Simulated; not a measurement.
**LiF (Fm-3m):Lu_Li, thermodynamic levels from a 54-atom cell**

Wanted: the transition levels of a substitutional impurity in LiF (Fm-3m), from a cell of 54 host atoms with 1 Li taken out and 1 Lu put in.

Calculated with an electronic-structure code; place-levels on PBEsol runs: charge-transition levels and formation energies with image-charge correction and potential alignment at the atomic sites; PAW set soft_1.

## (1) The structure

The cell holds 54 atoms: 26 Li, 27 F and 1 Lu. Its edges and angles: a = 8.499 Å, b = 8.499 Å, c = 8.499 Å, α = 60.0°, β = 60.0°, γ = 60.0°. It derives from LiF (space group Fm-3m). Nearest the centre at fractional (0.667, 0.667, 0.333): Lu51 at 0.00 Å, F28 at 2.00 Å, F34 at 2.00 Å, F32 at 2.00 Å, F44 at 2.00 Å, F46 at 2.00 Å, F50 at 2.00 Å, Li13 at 2.83 Å.

Structure file:

```xyz
54
Lattice="0.0000 6.0099 6.0099 6.0099 0.0000 6.0099 6.0099 6.0099 0.0000" Properties=species:S:1:pos:R:3 pbc="T T T"
Li    0.0000    0.0000    0.0000
F     2.0033    2.0033    2.0033
Li    2.0033    2.0033    0.0000
F     4.0066    4.0066    2.0033
Li    4.0066    4.0066    0.0000
F     6.0099    6.0099    2.0033
Li    2.0033    0.0000    2.0033
F     4.0066    2.0033    4.0066
Li    4.0066    2.0033    2.0033
F     6.0099    4.0066    4.0066
Li    6.0099    4.0066    2.0033
F     8.0132    6.0099    4.0066
Li    4.0066    0.0000    4.0066
F     6.0099    2.0033    6.0099
Li    6.0099    2.0033    4.0066
F     8.0132    4.0066    6.0099
Li    8.0132    4.0066    4.0066
F    10.0165    6.0099    6.0099
Li    0.0000    2.0033    2.0033
F     2.0033    4.0066    4.0066
Li    2.0033    4.0066    2.0033
F     4.0066    6.0099    4.0066
Li    4.0066    6.0099    2.0033
F     6.0099    8.0132    4.0066
Li    2.0033    2.0033    4.0066
F     4.0066    4.0066    6.0099
Li    4.0066    4.0066    4.0066
F     6.0099    6.0099    6.0099
Li    6.0099    6.0099    4.0066
F     8.0132    8.0132    6.0099
Li    4.0066    2.0033    6.0099
F     6.0099    4.0066    8.0132
Li    6.0099    4.0066    6.0099
F     8.0132    6.0099    8.0132
Li    8.0132    6.0099    6.0099
F    10.0165    8.0132    8.0132
Li    0.0000    4.0066    4.0066
F     2.0033    6.0099    6.0099
Li    2.0033    6.0099    4.0066
F     4.0066    8.0132    6.0099
Li    4.0066    8.0132    4.0066
F     6.0099   10.0165    6.0099
Li    2.0033    4.0066    6.0099
F     4.0066    6.0099    8.0132
Li    4.0066    6.0099    6.0099
F     6.0099    8.0132    8.0132
Li    6.0099    8.0132    6.0099
F     8.0132   10.0165    8.0132
Li    4.0066    4.0066    8.0132
F     6.0099    6.0099   10.0165
Lu    6.0099    6.0099    8.0132
F     8.0132    8.0132   10.0165
Li    8.0132    8.0132    8.0132
F    10.0165   10.0165   10.0165
```

Known beforehand: the electronic dielectric constant, 2.09, and the static one, 9.46, from a response run on this crystal (DFPT, PBEsol) at that run's own cell.

The cell's shortest repeat is 8.5 Å.

## (2) Charge states

A transition level is the Fermi level at which two charge states cost the same, so each charge needs its own total energy, at its own relaxed structure.

Random displacements of about 0.05 Å break the site symmetry at the start, so that the relaxation can reach a distorted minimum if there is one. Forces are taken at one point at (¼, ¼, ¼). The cell holds 1 electron more than the neutral one, with a uniform background that keeps it neutral on the whole. The electron count is odd, so at least one spin is unpaired; this run locks the moment at 1 μB.

The sampling was tested on the host first: at the k-points planned (1x1x1 shifted 0.25 0.25 0.25) its energy lies 0.006 eV an atom from the dense-mesh value, under the bound of 0.02 eV set for this test; that bounds the host's error, not the defect's.

One state's input; the others differ in charge, spin, start and seed, and in occupations where the table says so.

File qm1_M1.relax/input.yaml:

```yaml
crystal:
  lattice:
    - [0.0, 2.00329385, 2.00329385]
    - [2.00329385, 0.0, 2.00329385]
    - [2.00329385, 2.00329385, 0.0]
  atoms:
    - { symbol: Li, position: [0.0, 0.0, 0.0] }
    - { symbol: F, position: [0.5, 0.5, 0.5] }
  supercell: [3, 3, 3]
  defects: [{ substitution: { at: 50, symbol: Lu } }]
total_charge: -1
basis:
  ecutwfc: 420
  xc_grid: 2
hamiltonian:
  xc: pbesol
  pseudopotentials: { kind: paw, paw: { folder: soft_1 }, xc_functional: pbe }
kpoints:
  mp_grid: { grid: [1, 1, 1], shift: [0.25, 0.25, 0.25] }
magnetization:
  spin_polarized: true
  initial_magnetization: 1
  spin_locking: { lock_magnetization: hard }
scf:
  occupations: { method: fixed }
  max_iter: 60
output:
  forces: true
  charged_corrections: { epsilon: 2.09, static_epsilon: 9.46 }
relax:
  f_tol: 0.02
  max_steps: 80
  random_displacement: { amplitude: 0.05, seed: 57 }
checkpoint:
  write: "../qm1_M1.relax.run"
  compress: false
  write_wavefunctions: true
  write_every: 100000
```

Run with:

```bash
dft run input.yaml --threads 4 --pin off --max-ram 7536MiB --backend cpu --events-out ev --progress --plain --runs-dir out
```

The relaxed structure is kept and the sampling changed to a 2×2×2 shifted mesh.

The run of this state that the levels use, under PBEsol:

File qm1_M1.point/input.yaml:

```yaml
crystal:
  checkpoint: "../qm1_M1.relax.run"
  host: checkpoint
total_charge: -1
basis:
  ecutwfc: 420
  xc_grid: 2
hamiltonian:
  xc: pbesol
  pseudopotentials: { kind: paw, paw: { folder: soft_1 }, xc_functional: pbe }
kpoints:
  mp_grid: { grid: [2, 2, 2], shift: [0.5, 0.5, 0.5] }
magnetization:
  spin_polarized: true
  initial_magnetization: 1
  spin_locking: { lock_magnetization: hard }
scf:
  occupations: { method: fermi_dirac, width: 0.01 }
  max_iter: 60
output:
  forces: true
  eigenvalues: true
  charged_corrections:
    epsilon: 2.09
    static_epsilon: 9.46
    defect_position: [0.666667, 0.666667, 0.333333]
  eigenstates: { localisation: true }
  populations: true
  efg: {}
checkpoint:
  read: "../qm1_M1.relax.run"
  write: "../qm1_M1.point.run"
  compress: false
  write_wavefunctions: false
  write_every: 100000
```

Relaxations under PBEsol at one point at (¼, ¼, ¼); times on 4 threads of Arm Neoverse V1, shared host:

```
charge  moment (μB)  occupations    outcome  steps  largest displacement against the far atoms (Å)     time
    −1            1        fixed  converged     18                                            0.84  4.2 min
     0            0        fixed  converged     20                                            0.48     94 s
    +1            1        fixed  converged     14                                            0.32  2.6 min
    +2            0        fixed  converged      5                                            0.17     28 s
```

Single points under PBEsol at a 2×2×2 shifted mesh; times on 4 threads of Arm Neoverse V1, shared host:

```
charge  moment (μB)  occupations    outcome  time
    −1            1  fermi-dirac  converged  74 s
     0            0  fermi-dirac  converged  36 s
    +1            1  fermi-dirac  converged  71 s
    +2            0  fermi-dirac  converged  29 s
```

Distances (Å) from Lu51 to the nearest atoms after relaxation with PBEsol:

```
charge  moment (μB)      1.      2.      3.      4.      5.      6.
    −1            1  F 2.10  F 2.14  F 2.26  F 2.33  F 2.35  F 2.42
     0            0  F 2.11  F 2.11  F 2.12  F 2.27  F 2.27  F 2.28
    +1            1  F 2.12  F 2.12  F 2.12  F 2.17  F 2.17  F 2.18
    +2            0  F 2.09  F 2.09  F 2.09  F 2.09  F 2.09  F 2.09
```

## (3) place-levels, PBEsol

A charged cell interacts with its images and the background, and its potential has another zero than the host's. place-levels removes the first by a point-charge model, screened by the static dielectric constant since the ions have relaxed around the charge, and the second by comparing potentials at atoms far from the defect.

The host is a run of the defect-free crystal in the same cutoffs, grids and k-points, so that basis and sampling errors cancel in part in the differences. The host is run in a cell of 2 atoms on a matching mesh. Its band edges are searched through the zone by a band path, so the gap is smaller than, or equal to, that on the mesh. Chemical potentials are energies per atom of Li (bcc) and Lu (hcp), run with the same functional and cutoff.

File levels.point.yaml:

```yaml
host:
  run: host.point.run
states: [qm1_M1.point.run, q0.point.run, qp1_M1.point.run, qp2.point.run]
geometry_from:
  qm1_M1.point.run: qm1_M1.relax.run
  q0.point.run: q0.relax.run
  qp1_M1.point.run: qp1_M1.relax.run
  qp2.point.run: qp2.relax.run
chemical_potentials:
  Li:
    energy: -202.997011
    dataset: <sha256 of the dataset>
  Lu:
    energy: -14612.10159
    dataset: "<sha256 of the dataset>"
epsilon: 2.09
static_epsilon: 9.46
vertical:
  - { from: qm1_M1.point.run, to: qm1_M1.point_neutral.run }
  - { from: qp1_M1.point.run, to: qp1_M1.point_neutral.run }
  - { from: qp2.point.run, to: qp2.point_neutral.run }
```

Run with:

```bash
dft place-levels levels.point.yaml -- --threads 4 --pin off --max-ram 7536MiB
```

Numbers of over 12 decimals in the logs are rounded to 6 here.

The program printed:

```text
[... repeated set-up lines and file paths are left out, and long positions are rounded to six places ...]
(+2/+1) 6.948 eV above the valence edge, 2.109 eV under the conduction edge
(+1/0) 7.697 eV above the valence edge, 1.361 eV under the conduction edge
(0/-1) 9.026 eV above the valence edge, 0.032 eV under the conduction edge
formation energy of charge +2: -8.084 eV with the Fermi level at the valence edge
formation energy of charge +1: -1.136 eV with the Fermi level at the valence edge
formation energy of charge 0: +6.560 eV with the Fermi level at the valence edge
formation energy of charge -1: +15.586 eV with the Fermi level at the valence edge
vertical -1 to 0: no energy, since no alignment is typed
  the change from vertical[0].from (qm1_M1.point.run) to vertical[0].to (qm1_M1.point_neutral.run): by its potential at epsilon 2.09 it stands at 0.686 0.657 0.443, with an rms radius of about 1.9 Å (0.9 1.2 1.2 Å across the planes of the cell's vectors); [...]
vertical +1 to 0: no energy, since no alignment is typed
  the change from vertical[1].from (qp1_M1.point.run) to vertical[1].to (qp1_M1.point_neutral.run): by its potential at epsilon 2.09 it stands at 0.689 0.570 0.356, with an rms radius of about 2.6 Å (1.2 1.9 1.2 Å across the planes of the cell's vectors); [...]
vertical +2 to 0: no energy, since no alignment is typed
  the change from vertical[2].from (qp2.point.run) to vertical[2].to (qp2.point_neutral.run): by its potential at epsilon 2.09 it stands at 0.667 0.666 0.334, with an rms radius of about 2.8 Å (1.6 1.6 1.6 Å across the planes of the cell's vectors); [...]
  edges by pbesol, gap 9.057 eV; the host is sampled to repeats of 17.00 Å
  the defect's cells are sampled to repeats of 17.00 Å, like sampling
  charge +2: -41596.3362 eV with its correction of +3.003 eV, at epsilon 9.46, aligned at sites: +0.9210 eV, mean over 21 atomic sites at or beyond 4.25 Å from the defect at [0.6667, 0.6667, 0.3333], with +0.000000 for the charge's moments and without [...]
  charge +1: -41588.3916 eV with its correction of +1.182 eV, at epsilon 9.46, aligned at sites: +0.8916 eV, mean over 21 atomic sites at or beyond 4.25 Å from the defect at [0.6667, 0.6667, 0.3333], with +0.000000 for the charge's moments and without [...]
  charge 0: +0.000 eV for its dipole among its images, +0.000 omitted
  charge -1: -41569.6759 eV with its correction of -0.537 eV, at epsilon 9.46, aligned at sites: +0.8270 eV, mean over 21 atomic sites at or beyond 4.25 Å from the defect at [0.6667, 0.6667, 0.3333], with +0.000000 for the charge's moments and without [...]
  of states[3] (qp2.point.run): it parts from the run at its places by a charge that spreads by about 1.6 Å along one vector (1.2 Å or more is wide), by its potential at epsilon 2.09, taken for that of held ions (one typed too small widens it), where the cell [...]
  of states[2] (qp1_M1.point.run): it parts from the run at its places by a charge that spreads by about 1.9 Å along one vector (1.2 Å or more is wide), by its potential at epsilon 2.09, taken for that of held ions (one typed too small widens it), where the [...]
  of states[1] (q0.point.run): its alignment with the host at atomic sites is doubtful: the cell is too small to show whether the defect's potential has decayed: take a larger one
  of states[0] (qm1_M1.point.run): its alignment with the host at atomic sites is doubtful: the cell is too small to show whether the defect's potential has decayed: take a larger one; [...]
  of vertical[1].from (qp1_M1.point.run): it parts from the run at its places by a charge that spreads by about 1.9 Å along one vector (1.2 Å or more is wide), by its potential at epsilon 2.09, taken for that of held ions (one typed too small widens it), [...]
  of vertical[2].from (qp2.point.run): it parts from the run at its places by a charge that spreads by about 1.6 Å along one vector (1.2 Å or more is wide), by its potential at epsilon 2.09, taken for that of held ions (one typed too small widens it), where [...]
  vertical[2].to (qp2.point_neutral.run): levels filled in part (TS 0.011 eV): its energy is of no whole electron's
```

Run time: 0.46 s. Hardware: 4 threads of Arm Neoverse V1, shared host.

Levels between the charges placed, in eV above the valence top:

```
        gap (eV)  (+2/+1)  (+1/0)  (0/−1)
PBEsol      9.06     6.95    7.70    9.03
```

Corrections by state:

```
charge  moment (μB)  image terms and alignment (eV)  band filling (eV)  ε used  over the lowest of its charge, as the program ranks them, band filling apart (eV)
    +2          0.0                           3.003                  -    9.46                                                                              0.000
    +1          1.0                           1.182                  -    9.46                                                                              0.000
     0          0.0                           0.000                  -       -                                                                              0.000
    −1          1.0                          -0.537                  -    9.46                                                                              0.000
```

The charged structures listed were also run neutral, and place-levels reads from each pair, by the potential or the spins, how wide the charge is by which they differ; that can be the carrier of either run.

```
charge  rms radius (Å)  spread where it is widest against the cell (Å)  wide from (Å)  reading
    +2             2.8                                            1.61           1.20     wide
    +1             2.6                                            1.89           1.20     wide
    −1             1.9                                            1.19           1.20   narrow
```

The neutral runs of these pairs need not share the spin of the lowest neutral state, and very wide values only mean spread over the cell.

From the program's caveats on the states, each cut to its opening words:

- charge +2: it parts from the run at its places by a charge that spreads by about 1.6 Å along one vector (1.2 Å or more is wide), by its potential at epsilon 2.09, taken [...]
- charge +2, +1 (1 μB), 0, −1 (1 μB): its alignment with the host at atomic sites is doubtful: the cell is too small to show whether the defect's potential has decayed: take a larger one
- charge +1 (1 μB): it parts from the run at its places by a charge that spreads by about 1.9 Å along one vector (1.2 Å or more is wide), by its potential at epsilon 2.09, taken [...]
- charge −1 (1 μB): the far atoms show a dipole or second moment of the defect's charge, for which the correction takes or leaves out 0.635 eV: further moments aren't read, and [...]

The host's formation energy from the elements is -2.957 eV per atom; it sets how far the chemical potentials can move.

Limit set by the element alone; other compounds of these elements are not counted. Chemical potentials from the elements' reference states: F 0.00 eV, Li -5.91 eV, Lu 0.00 eV. Formation energy by charge state (F-rich; gap 9.06 eV):

```
charge  at valence top (eV)  at conduction bottom (eV)  correction included (eV)
    +2               -14.00                       4.12                      3.00
    +1                -7.05                       2.01                      1.18
     0                 0.65                       0.65                      0.00
    −1                 9.67                       0.61                     -0.54
```

Fermi level (eV), lowest formation energy (eV) and a bar from the least value:
```
     0.00     -14.00 
     0.82     -12.35 ###
     1.65     -10.71 #######
     2.47      -9.06 ##########
     3.29      -7.42 #############
     4.11      -5.77 #################
     4.94      -4.11 ####################
     5.77      -2.46 ########################
     6.59      -0.82 ###########################
     7.41       0.36 #############################
     8.23       0.65 ##############################
     9.06       0.61 ##############################
```

Limit set by the element alone; other compounds of these elements are not counted. Chemical potentials from the elements' reference states: Li 0.00 eV, F -5.91 eV, Lu 0.00 eV. Formation energy by charge state (Li-rich; gap 9.06 eV):

```
charge  at valence top (eV)  at conduction bottom (eV)  correction included (eV)
    +2                -8.08                      10.03                      3.00
    +1                -1.14                       7.92                      1.18
     0                 6.56                       6.56                      0.00
    −1                15.59                       6.53                     -0.54
```

Fermi level (eV), lowest formation energy (eV) and a bar from the least value:
```
     0.00      -8.08 
     0.82      -6.44 ###
     1.65      -4.79 #######
     2.47      -3.15 ##########
     3.29      -1.50 #############
     4.11       0.14 #################
     4.94       1.80 ####################
     5.77       3.45 ########################
     6.59       5.09 ###########################
     7.41       6.28 #############################
     8.23       6.56 ##############################
     9.06       6.53 ##############################
```

## (4) Effect of the sampling

The relaxations' own energies give the levels at their sampling, for comparison.

File levels.relax_mesh.yaml:

```yaml
host:
  run: host.relax.run
states: [qm1_M1.relax.run, q0.relax.run, qp1_M1.relax.run, qp2.relax.run]
chemical_potentials:
  Li:
    energy: -202.997011
    dataset: <sha256 of the dataset>
  Lu:
    energy: -14612.10159
    dataset: "<sha256 of the dataset>"
```

Run with:

```bash
dft place-levels levels.relax_mesh.yaml -- --threads 4 --pin off --max-ram 7536MiB
```

The program printed:

```text
(+2/+1) 6.889 eV above the valence edge, 2.160 eV under the conduction edge
(+1/0) 7.563 eV above the valence edge, 1.485 eV under the conduction edge
(0/-1) 8.997 eV above the valence edge, 0.051 eV under the conduction edge
formation energy of charge +2: -8.077 eV with the Fermi level at the valence edge
formation energy of charge +1: -1.188 eV with the Fermi level at the valence edge
formation energy of charge 0: +6.376 eV with the Fermi level at the valence edge
formation energy of charge -1: +15.373 eV with the Fermi level at the valence edge
  edges by pbesol, gap 9.049 eV; the host is sampled to repeats of 8.50 Å
[... the lines on each state left out ...]
```

It took 0.14 s on 4 threads.

Levels between neighbouring charges, in eV above the valence top:

```
                        gap (eV)  (+2/+1)  (+1/0)  (0/−1)
one point at (¼, ¼, ¼)      9.05     6.89    7.56    9.00
  a 2×2×2 shifted mesh      9.06     6.95    7.70    9.03
```

Going from one point at (¼, ¼, ¼) to a 2×2×2 shifted mesh moves the levels that carry no band-filling term by up to 0.13 eV and formation energies against the elements by up to 0.21 eV.

## (5) What came out

| Quantity | Value |
| --- | --- |
| gap of the host | 9.06 eV (PBEsol) |
| level (plus 2/plus 1) | 6.95 eV above the valence top |
| level (plus 1/0) | 7.70 eV above the valence top |
| level (0/minus 1) | 9.03 eV above the valence top |
| lowest of the charges placed, just above the valence top (0.02 eV) | +2 |
| lowest of the charges placed, just below the conduction bottom (0.02 eV) | −1 |
| lowest formation energy at mid-gap of the charges run, F-rich | -4.94 eV |
| lowest formation energy at mid-gap of the charges run, Li-rich | 0.97 eV |

**Reading.** Of the charges placed (−1, 0, +1 and +2), the lowest changes at 6.95 eV (+2/+1), 7.70 eV (+1/0) and 9.03 eV (0/−1) above the valence top, in a gap of 9.06 eV. (0/−1) lies nearer to a band edge than the share of the finite-size correction in it (0.54 eV), and that correction holds for a localised charge alone. (0/−1) lies 0.03 eV from a band edge, less than the doubt on such levels. Charges above +2 and below −1 were not placed, so these runs say nothing of levels that involve them. States placed: +2 at 0 μB; +1 at 1 μB; 0 at 0 μB; −1 at 1 μB. Other spin states or structures, where not listed, weren't placed. Corrections reach 3.0 eV, so the cell is small for these charges and their levels are rough. Lu is taken at its element; compounds, which aren't counted here, bound the chemical potentials and would shift these formation energies. Going from one point at (¼, ¼, ¼) to a 2×2×2 shifted mesh moves the levels that carry no band-filling term by up to 0.13 eV and formation energies against the elements by up to 0.21 eV. The program doubts the alignment of potentials for at least one state, a sign that the cell is small. What this leaves open: the images are only 8.5 Å apart; PBEsol makes the gap too small and tends to spread out bound carriers; where a gas molecule sets a chemical potential or the host's formation energy, its binding is uncorrected; spin–orbit coupling, which can matter with heavy atoms, is left out.

[Logs are printed without paths, hosts, clocks, repeated set-up lines and the standing remarks that a program may print on its own settings, such as how far it seeks lower states.]

[Hosts, paths, dates, database ids (printed as entryN), source tags and the programs' standing remarks are cut or masked in the printed files.]

[Where a table of states has a column of steps, it counts the stored structures, which are thinned; the runs took as many ionic steps or more.]

[A defect's name tells the site on which it was built; relaxed atoms can leave that site.]

[For some hosts the program warned that the k-mesh of the response run may be too coarse for force constants and the static dielectric constant; such warnings are not shown here.]
